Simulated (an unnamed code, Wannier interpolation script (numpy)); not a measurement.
## MgCd: Hall response under strain

Aim: follow the Hall conductivities of MgCd as the cell is strained.

Program: the unnamed code. Level of theory: PBEsol, plane waves, spinors with spin–orbit coupling; Wannier interpolation. Results are calculated unless marked as measured.

**1. Set-up**

It takes space group R-3m (No. 166, trigonal). Conventional cell: a = 3.225 Å, b = 3.225 Å, c = 14.451 Å, α = 90.00°, β = 90.00°, γ = 120.00°. Nearest to Mg lie 6 Cd at 3.04 Å and 6 Mg at 3.22 Å. Nearest to Cd lie 6 Mg at 3.04 Å and 6 Cd at 3.22 Å. Farther neighbours are not listed.

The cell is taken from the Materials Project. The cell comes from a database of computed structures and need not be a phase that has been made.

**2. SCF on spinors, the unnamed code**

Without spin–orbit coupling the spin Hall conductivity of a non-magnetic crystal vanishes, so the run uses two-component states. It also sets the energy scale for the windows of the Wannier step. A path through the zone is solved too, as a test for the model.

input.yaml reads:

```yaml
crystal:
  lattice:
    - [1.6124705897, 0.930960329, 4.8171001975]
    - [-1.6124705897, 0.930960329, 4.8171001975]
    - [0.0, -1.8619206581, 4.8171001975]
  atoms:
    - { symbol: Mg, position: [0.5, 0.5, 0.5] }
    - { symbol: Cd, position: [0.0, 0.0, 0.0] }
kpoints:
  mp_grid: { grid: [8, 8, 8] }
  band_path:
    path:
      - [0.0, 0.0, 0.0]
      - [0.5, 0.5, 0.5]
      - [0.8084333113, 0.1915666887, 0.5]
      - [0.5, -0.1915666887, 0.1915666887]
      - [0.5, 0.0, 0.0]
      - [0.0, 0.0, 0.0]
    npoints: 15
scf:
  occupations: { method: fermi_dirac, width: 0.05 }
  n_extra_bands: 14
  max_iter: 120
hamiltonian:
  xc: pbesol
magnetization:
  noncollinear: true
  spin_orbit: true
output:
  write_bands: true
  eigenvalues: true
checkpoint:
  write: ck
```

Run with:

```sh
$ dft run input.yaml --threads 4 --pin off --max-ram 9216MiB --backend cpu --events-out ev --progress --plain --runs-dir out
```

Numbers of over 12 decimals in the logs are rounded to 6 here.

Output:

```text
[...]
k-point 0: bands = [... 26 lower, 2.1393, 2.1393, 8.6605, 8.6605, 10.0059, 10.0059, 21.3388, 21.3388, ... 10 higher]
  k-point 1: bands = [... 26 lower, 2.4725, 2.4725, 8.8301, 8.8301, 10.4828, 10.4828, 18.0737, 18.0737, ... 10 higher]
  k-point 2: bands = [... 26 lower, 3.5182, 3.5182, 9.4058, 9.4058, 11.7361, 11.7361, 14.2858, 14.2858, ... 10 higher]
  k-point 64: bands = [... 26 lower, 3.4972, 3.4972, 4.4799, 4.4799, 16.4815, 16.4815, 18.4578, 18.4578, ... 10 higher]
[key lines of the parts left out:]
SCF converged after 8 iterations
Magnetization: |M| = 0.0000 μB,  M = (+0.0000, +0.0000, +0.0000) μB
Free energy (F): -10098.944134 eV
Fermi energy:    10.196497 eV
```

Wall time 5.6 s (4 threads of Intel Xeon Platinum 8488C (Sapphire Rapids), shared host); peak memory 0.59 GiB.

This step gave:

| Quantity | Value |
| --- | --- |
| Fermi energy | 10.20 eV |

The run, held to time reversal, converged; its Fermi energy lies at 10.20 eV on this program's zero.

**3. The Wannier set**

Hall sums need up to millions of k-points, far too many to solve directly. Wannier functions carry the Hamiltonian from a coarse mesh to any point. States in the frozen window are kept exactly on the mesh, and the wide outer window gives the s and p orbitals states to project on.

Trial orbitals: Mg 3s, Mg 3p, Cd 5s, Cd 5p and Cd 4d (26 spinor functions). The windows are counted from the Fermi energy of the run before: outer to 32.0 eV above it, frozen to 3.0 eV.

input.yaml, the sections that differ from step 2:

```yaml
kpoints:
  mp_grid: { grid: [8, 8, 8] }
checkpoint:
  read: ck
output:
  wannier:
    kmesh: [5, 5, 5]
    projections:
      - { species: Mg, l: s, shell: 3 }
      - { species: Mg, l: p, shell: 3 }
      - { species: Cd, l: s, shell: 5 }
      - { species: Cd, l: p, shell: 5 }
      - { species: Cd, l: d, shell: 4 }
    seedname: w
    disentanglement: { window: [0.63, 42.18], frozen_window: [0.63, 13.2] }
# crystal, scf, hamiltonian, magnetization: as in step 2
```

Output:

```text
[...]
Mg: the file doesn't list 3p, so it is added from the neutral free atom; the dataset's partial waves leave at most 1.8e-2 of an orbital's norm unspanned inside its sphere
Cd: the file doesn't list 5p, so it is added from the neutral free atom; the dataset's partial waves leave at most 1.4e-2 of an orbital's norm unspanned inside its sphere
[...]
k-point 0: bands = [... 26 lower, 2.1393, 2.1393, 8.6605, 8.6605, 10.0059, 10.0059, 21.3388, 21.3388, ... 10 higher]
  k-point 1: bands = [... 26 lower, 2.4725, 2.4725, 8.8301, 8.8301, 10.4828, 10.4828, 18.0737, 18.0737, ... 10 higher]
  k-point 2: bands = [... 26 lower, 3.5182, 3.5182, 9.4058, 9.4058, 11.7361, 11.7361, 14.2858, 14.2858, ... 10 higher]
  k-point 64: bands = [... 26 lower, 3.4972, 3.4972, 4.4799, 4.4799, 16.4815, 16.4815, 18.4578, 18.4578, ... 10 higher]
[key lines of the parts left out:]
SCF converged after 2 iterations
Magnetization: |M| = 0.0000 μB,  M = (+0.0000, +0.0000, +0.0000) μB
Free energy (F): -10098.944134 eV
Fermi energy:    10.196499 eV
```

Run time: 15 s. Hardware: 4 threads; peak memory 0.9 GiB.

The run warns that some states missed the solver's threshold; the test on the path below shows whether that reached the model.

The run wrote the overlaps, projections and energies for the next step.

**4. Sums over the zone**

Now the model is summed over the zone. Several meshes show the convergence; the finer ones use the symmetry of the state to skip equivalent points.

A script picks the subspace from the projections, lowers the spread by a short descent, and takes spin and orbital operators from the orthonormalised projections. Pairs of states closer than 0.02 eV are damped in the spin and orbital sums (the key broadening serves the optics alone). Meshes are rounded to multiples of the Wannier mesh, and the results are averaged over the point group, which imposes its zeros and equalities. The tops of the windows are set anew from the energies on the Wannier mesh. The key l_leaves_out drops the listed p shells from the orbital operator. 

berry.in reads:

```
seed = w
model = projections
fermi_energy = 10.19650
temperature = 300
threads = 4
electrons = 14
meshes = 25 25 25  50 50 50  75 75 75
reduce_mesh = true
outer_window = 0.63 41.34
frozen_window = 0.63 13.20
subspace_iterations = 15
spread_steps = 150
start = atomic
l_leaves_out = 2 4  # p shells of the metals
broadening = 0.2
bands_file = bands.tsv
path = 0 0 0  0.5 0.5 0.5  0.80843331 0.19156669 0.5  0.5 -0.19156669 0.19156669  0.5 -0 -0  0 0 0
check_window = 1.5
```

Run with:

```sh
$ python berry.py berry.in
```

Output:

```text
Wannier interpolation of Berry-phase quantities

 bands 82, functions 26, k-points 125 (5 5 5), neighbours 8
 states in the outer window: 56 to 64; frozen: 14 to 20
 subspace: Omega_I = 25.1330 A^2 after 15 iterations; least singular value of the projections 1.31e-01; spread descent 44 steps; share on the trial orbitals 0.9892
 total spread 40.9667 A^2
   n      centre (A)                     spread (A^2)
   1    0.0000    0.0000    7.2257     2.3410
   2    0.0000    0.0000    7.2257     2.3410
   3    0.0000    0.0000    7.2257     2.0145
   4    0.0000    0.0000    7.2257     2.0145
   5    0.0000    0.0000    7.2257     2.2399
   6    0.0000    0.0000    7.2257     2.2399
[...]
sums are averaged over 24 operations of the point group (12 with time reversal)
 Fermi level of the model for 14 electrons at 300 K: 10.0887 eV (-108 meV from the typed one)

 bands on the path within 1.5 eV of the Fermi level: miss against the run's own, r.m.s. 113.4 meV, largest 298 meV (478 levels)
 model ready after 13 s

 anomalous Hall conductivity at the Fermi level (S/cm)
   mesh            T = 0: yz          zx          xy    |  T: yz          zx          xy       seconds   points summed
   25   25   25          0.0         0.0         0.0  |         0.0         0.0         0.0       5.9     15625
   50   50   50          0.0         0.0         0.0  |         0.0         0.0         0.0       6.4     14500
   75   75   75          0.0         0.0         0.0  |         0.0         0.0         0.0      17.3     43000
 mesh 25 25 25: spin Hall z:xy x:yz y:zx     -32.4     158.5     149.6; orbital     -60.4      74.0    -111.1; Nernst   0.000   0.000   0.000
 mesh 50 50 50: spin Hall z:xy x:yz y:zx     -37.1     181.2     171.3; orbital     -53.3      67.4    -113.6; Nernst   0.000   0.000   0.000
 mesh 75 75 75: spin Hall z:xy x:yz y:zx     -35.8     181.4     171.4; orbital     -53.2      69.0    -114.4; Nernst   0.000   0.000   0.000
 largest part removed by the averaging on the shifted mesh 25 25 25 (noise of model and mesh): ahc 0, shc 34, ohc 5

 at the Fermi level, T = 300 K: states below 13.999, density of states 0.781 /eV a cell
[...]
plasma energies xx yy zz (eV):    9.252    9.252    8.297
[...]
spin Hall conductivity ((hbar/e) S/cm); rows current, columns field
   x        -9.9        0.0        0.0
             0.0        9.9      181.4
             0.0     -171.4        0.0
   y         0.0        9.9     -181.4
             9.9        0.0        0.0
           171.4        0.0        0.0
   z         0.0      -35.8        0.0
            35.8        0.0        0.0
             0.0        0.0        0.0
 orbital (atom-centred) Hall conductivity ((hbar/e) S/cm); rows current, columns field
   x        -3.4        0.0        0.0
             0.0        3.4       69.0
             0.0      114.4        0.0
   y         0.0        3.4      -69.0
             3.4        0.0        0.0
          -114.4        0.0        0.0
   z         0.0      -53.2        0.0
            53.2        0.0        0.0
             0.0        0.0        0.0
[...]
done after 42 s
```

Run time: 43 s. Hardware: 4 threads; peak memory 0.55 GiB.

The model misses the run's bands near the Fermi energy by more than 50 meV r.m.s. or 400 meV, so its sums are not taken as properties.

Read from the output:

| Item | Value |
| --- | --- |
| least singular value of the projections | 0.1313 |
| miss along the path near the Fermi energy, r.m.s. | 0.1134 eV |
| miss along the path near the Fermi energy, largest | 0.2981 eV |

**5. The state with spin–orbit coupling, the unnamed code**

The cell is changed (axial strain -0.040, counted from the unstrained cell), and the chain is run anew.

The cell differs from the one that the last finished run ended in (a 5.164 → 5.000 Å, b 5.164 → 5.000 Å, c 5.164 → 5.000 Å, α 36.4 → 38.4°, β 36.4 → 38.4°, γ 36.4 → 38.4°).

input.yaml, the sections that differ from step 3:

```yaml
crystal:
  lattice:
    - [1.6457209, 0.95015741, 4.62441619]
    - [-1.6457209, 0.95015741, 4.62441619]
    - [0.0, -1.90031481, 4.62441619]
  atoms:
    - { symbol: Mg, position: [0.5, 0.5, 0.5] }
    - { symbol: Cd, position: [0.0, 0.0, 0.0] }
kpoints:
  mp_grid: { grid: [8, 8, 8] }
  band_path:
    path:
      - [0.0, 0.0, 0.0]
      - [0.5, 0.5, 0.5]
      - [0.8051893196, 0.1948106804, 0.5]
      - [0.4999999997, -0.1948106799, 0.1948106801]
      - [0.5000000002, 6.0e-10, 1.0e-10]
      - [0.0, 0.0, 0.0]
    npoints: 15
output:
  write_bands: true
  eigenvalues: true
checkpoint:
  write: ck
# scf, hamiltonian, magnetization: as in step 3
```

Run with:

```sh
$ dft run input.yaml --threads 4 --pin off --max-ram 9216MiB --backend cpu --events-out ev --progress --plain --runs-dir out
```

Output:

```text
[...]
Crystal: 2 atoms, lattice volume = 43.387 Å³
Basis set: ecut = 420 eV, 879 PW (Γ), FFT grids on a1−a3, a2−a3, a3
Bands: 44, of which v1, the nominal top of the filled ones, is band 30 counted from 1 (29 counted from 0)
Symmetry: 12 space group operations + 12 with time reversal
[...]
k-points: 65 of 512
[...]
k-point 0: bands = [... 26 lower, 2.1378, 2.1378, 9.0845, 9.0845, 10.7445, 10.7445, 20.5386, 20.5386, ... 10 higher]
  k-point 1: bands = [... 26 lower, 2.4636, 2.4636, 9.2432, 9.2432, 11.1988, 11.1988, 17.5547, 17.5547, ... 10 higher]
  k-point 2: bands = [... 26 lower, 3.4740, 3.4740, 9.7720, 9.7720, 12.3498, 12.3498, 13.9405, 13.9405, ... 10 higher]
  k-point 64: bands = [... 26 lower, 3.6398, 3.6398, 4.6080, 4.6080, 17.4703, 17.4703, 19.7194, 19.7194, ... 10 higher]
[key lines of the parts left out:]
SCF converged after 8 iterations
Magnetization: |M| = 0.0000 μB,  M = (+0.0000, +0.0000, +0.0000) μB
Free energy (F): -10098.920886 eV
Fermi energy:    10.166834 eV
```

It took 5.3 s on 4 threads; peak memory 0.59 GiB.

Read from the output:

```yaml
fermi_energy: 10.17 eV
```

The run, held to time reversal, converged; its Fermi energy lies at 10.17 eV on this program's zero.

**6. Wannier functions**

The Wannier step is made anew for this run.

Trial orbitals: Mg 3s, Mg 3p, Cd 5s, Cd 5p and Cd 4d (26 spinor functions). The windows are counted from the Fermi energy of the run before: outer to 32.0 eV above it, frozen to 3.0 eV.

input.yaml, the sections that differ from step 5:

```yaml
kpoints:
  mp_grid: { grid: [8, 8, 8] }
checkpoint:
  read: ck
output:
  wannier:
    kmesh: [5, 5, 5]
    projections:
      - { species: Mg, l: s, shell: 3 }
      - { species: Mg, l: p, shell: 3 }
      - { species: Cd, l: s, shell: 5 }
      - { species: Cd, l: p, shell: 5 }
      - { species: Cd, l: d, shell: 4 }
    seedname: w
    disentanglement: { window: [0.65, 42.15], frozen_window: [0.65, 13.17] }
# crystal, scf, hamiltonian, magnetization: as in step 5
```

Output:

```text
[...]
Crystal: 2 atoms, lattice volume = 43.387 Å³
Basis set: ecut = 420 eV, 879 PW (Γ), FFT grids on a1−a3, a2−a3, a3
Bands: 44, of which v1, the nominal top of the filled ones, is band 30 counted from 1 (29 counted from 0)
Symmetry: 12 space group operations + 12 with time reversal
[...]
k-points: 65 of 512
[...]
k-point 0: bands = [... 26 lower, 2.1378, 2.1378, 9.0845, 9.0845, 10.7445, 10.7445, 20.5386, 20.5386, ... 10 higher]
  k-point 1: bands = [... 26 lower, 2.4636, 2.4636, 9.2432, 9.2432, 11.1988, 11.1988, 17.5547, 17.5547, ... 10 higher]
  k-point 2: bands = [... 26 lower, 3.4740, 3.4740, 9.7720, 9.7720, 12.3498, 12.3498, 13.9405, 13.9405, ... 10 higher]
  k-point 64: bands = [... 26 lower, 3.6398, 3.6398, 4.6080, 4.6080, 17.4703, 17.4703, 19.7194, 19.7194, ... 10 higher]
[key lines of the parts left out:]
SCF converged after 2 iterations
Magnetization: |M| = 0.0000 μB,  M = (+0.0000, +0.0000, +0.0000) μB
Free energy (F): -10098.920886 eV
Fermi energy:    10.166837 eV
```

Elapsed: 15 s, on 4 threads; peak memory 0.89 GiB; 42 s of CPU time.

The run warns that some states missed the solver's threshold; the test on the path below shows whether that reached the model.

The run wrote the overlaps, projections and energies for the next step.

**7. Berry-phase sums**

The script again builds its own model from the overlaps and sums it.

berry.in reads:

```
seed = w
model = projections
fermi_energy = 10.16683
temperature = 300
threads = 4
electrons = 14
meshes = 25 25 25  50 50 50  75 75 75
reduce_mesh = true
outer_window = 0.65 41.33
frozen_window = 0.65 13.17
subspace_iterations = 15
spread_steps = 150
start = atomic
broadening = 0.1
bands_file = bands.tsv
path = 0 0 0  0.5 0.5 0.5  0.80518932 0.19481068 0.5  0.5 -0.19481068 0.19481068  0.5 6e-10 1e-10  0 0 0
check_window = 1.5
```

Run with:

```sh
$ python berry.py berry.in
```

Output:

```text
Wannier interpolation of Berry-phase quantities

 bands 82, functions 26, k-points 125 (5 5 5), neighbours 8
 states in the outer window: 56 to 64; frozen: 14 to 20
 subspace: Omega_I = 25.4774 A^2 after 15 iterations; least singular value of the projections 1.20e-01; spread descent 43 steps; share on the trial orbitals 0.9891
 total spread 41.3896 A^2
   n      centre (A)                     spread (A^2)
   1    0.0000    0.0000    6.9366     2.3463
   2    0.0000    0.0000    6.9366     2.3463
   3    0.0000    0.0000    6.9366     2.1017
   4    0.0000    0.0000    6.9366     2.1017
   5    0.0000    0.0000    6.9366     2.2712
   6    0.0000    0.0000    6.9366     2.2712
[...]
sums are averaged over 24 operations of the point group (12 with time reversal)
 Fermi level of the model for 14 electrons at 300 K: 10.0452 eV (-122 meV from the typed one)

 bands on the path within 1.5 eV of the Fermi level: miss against the run's own, r.m.s. 126.1 meV, largest 340 meV (470 levels)
 model ready after 12 s

 anomalous Hall conductivity at the Fermi level (S/cm)
   mesh            T = 0: yz          zx          xy    |  T: yz          zx          xy       seconds   points summed
   25   25   25          0.0         0.0         0.0  |         0.0         0.0         0.0       7.8     15625
   50   50   50          0.0         0.0         0.0  |         0.0         0.0         0.0       6.9     14500
   75   75   75          0.0         0.0         0.0  |         0.0         0.0         0.0      15.7     43000
 mesh 25 25 25: spin Hall z:xy x:yz y:zx     -44.7     187.5     173.5; orbital     -87.5     111.6     186.4; Nernst   0.000   0.000   0.000
 mesh 50 50 50: spin Hall z:xy x:yz y:zx     -43.5     178.9     165.8; orbital    -167.9     124.4     320.0; Nernst   0.000   0.000   0.000
 mesh 75 75 75: spin Hall z:xy x:yz y:zx     -43.7     190.3     176.4; orbital    -129.6     118.1     272.1; Nernst   0.000   0.000   0.000
 largest part removed by the averaging on the shifted mesh 25 25 25 (noise of model and mesh): ahc 0, shc 35, ohc 48

 at the Fermi level, T = 300 K: states below 14.000, density of states 0.810 /eV a cell
[...]
plasma energies xx yy zz (eV):    9.230    9.230    8.520
[...]
spin Hall conductivity ((hbar/e) S/cm); rows current, columns field
   x        -8.5        0.0        0.0
             0.0        8.5      190.3
             0.0     -176.4        0.0
   y         0.0        8.5     -190.3
             8.5        0.0        0.0
           176.4        0.0        0.0
   z         0.0      -43.7        0.0
            43.7        0.0        0.0
             0.0        0.0        0.0
 orbital (atom-centred) Hall conductivity ((hbar/e) S/cm); rows current, columns field
   x        49.6        0.0        0.0
             0.0      -49.6      118.1
             0.0     -272.1        0.0
   y         0.0      -49.6     -118.1
           -49.6        0.0        0.0
           272.1        0.0        0.0
   z         0.0     -129.6        0.0
           129.6        0.0        0.0
             0.0        0.0        0.0
[...]
done after 43 s
```

The job ended after 43 s (4 threads; peak memory 0.55 GiB).

The model misses the run's bands near the Fermi energy by more than 50 meV r.m.s. or 400 meV, so its sums are not taken as properties.

This step gave:

```
least singular value of the projections            : 0.1199
miss along the path near the Fermi energy, r.m.s.  : 0.1261 eV
miss along the path near the Fermi energy, largest : 0.3396 eV
```

**8. The state with spin–orbit coupling, the unnamed code**

The cell is changed (volume strain -0.060, counted from the unstrained cell), and the chain is run anew.

The cell differs from the one that the last finished run ended in (a 5.000 → 5.059 Å, b 5.000 → 5.059 Å, c 5.000 → 5.059 Å, α 38.4 → 36.4°, β 38.4 → 36.4°, γ 38.4 → 36.4°).

input.yaml, the sections that differ from step 6:

```yaml
crystal:
  lattice:
    - [1.57955379, 0.91195581, 4.71876444]
    - [-1.57955379, 0.91195581, 4.71876444]
    - [0.0, -1.82391161, 4.71876444]
  atoms:
    - { symbol: Mg, position: [0.5, 0.5, 0.5] }
    - { symbol: Cd, position: [0.0, 0.0, 0.0] }
kpoints:
  mp_grid: { grid: [8, 8, 8] }
  band_path:
    path:
      - [0.0, 0.0, 0.0]
      - [0.5, 0.5, 0.5]
      - [0.8084333113, 0.1915666887, 0.5]
      - [0.4999999998, -0.1915666886, 0.1915666886]
      - [0.5000000003, 4.0e-10, 2.0e-10]
      - [0.0, 0.0, 0.0]
    npoints: 15
output:
  write_bands: true
  eigenvalues: true
checkpoint:
  write: ck
# scf, hamiltonian, magnetization: as in step 6
```

Run with:

```sh
$ dft run input.yaml --threads 4 --pin off --max-ram 9216MiB --backend cpu --events-out ev --progress --plain --runs-dir out
```

Output:

```text
[...]
Crystal: 2 atoms, lattice volume = 40.784 Å³
Basis set: ecut = 420 eV, 801 PW (Γ), FFT grids on a1−a3, a2−a3, a3
Bands: 44, of which v1, the nominal top of the filled ones, is band 30 counted from 1 (29 counted from 0)
Symmetry: 12 space group operations + 12 with time reversal
[...]
k-points: 65 of 512
[...]
k-point 0: bands = [... 26 lower, 2.6705, 2.6705, 9.3913, 9.3913, 10.9699, 10.9699, 22.7520, 22.7520, ... 10 higher]
  k-point 1: bands = [... 26 lower, 2.9848, 2.9848, 9.5971, 9.5971, 11.4388, 11.4388, 19.2591, 19.2591, ... 10 higher]
  k-point 2: bands = [... 26 lower, 4.0849, 4.0849, 10.2315, 10.2315, 12.6918, 12.6918, 15.3560, 15.3560, ... 10 higher]
  k-point 64: bands = [... 26 lower, 4.0761, 4.0761, 5.0935, 5.0935, 17.5108, 17.5108, 19.7549, 19.7549, ... 10 higher]
[key lines of the parts left out:]
SCF converged after 9 iterations
Magnetization: |M| = 0.0000 μB,  M = (+0.0000, +0.0000, +0.0000) μB
Free energy (F): -10098.936395 eV
Fermi energy:    11.046625 eV
```

Wall time 5.4 s (4 threads); peak memory 0.58 GiB.

Read from the output:

```yaml
fermi_energy: 11.05 eV
```

The run, held to time reversal, converged; its Fermi energy lies at 11.05 eV on this program's zero.

(Continued in part 2 of 2.)

[Logs and program files are shortened in this print: banners, set-up blocks, solver, clock and traceback lines can be left out without a mark of their own.]

[Logs are printed without paths, hosts, clocks, repeated set-up lines and the standing remarks that a program may print on its own settings, such as how far it seeks lower states.]

[Hosts, paths, dates, database ids (printed as entryN), source tags and the programs' standing remarks are cut or masked in the printed files.]

[Where a cell is said to come from a database of computed structures, the database is the Materials Project.]

[Lattice constants of own cells that a recipe calls measured were typed without a cited source.]
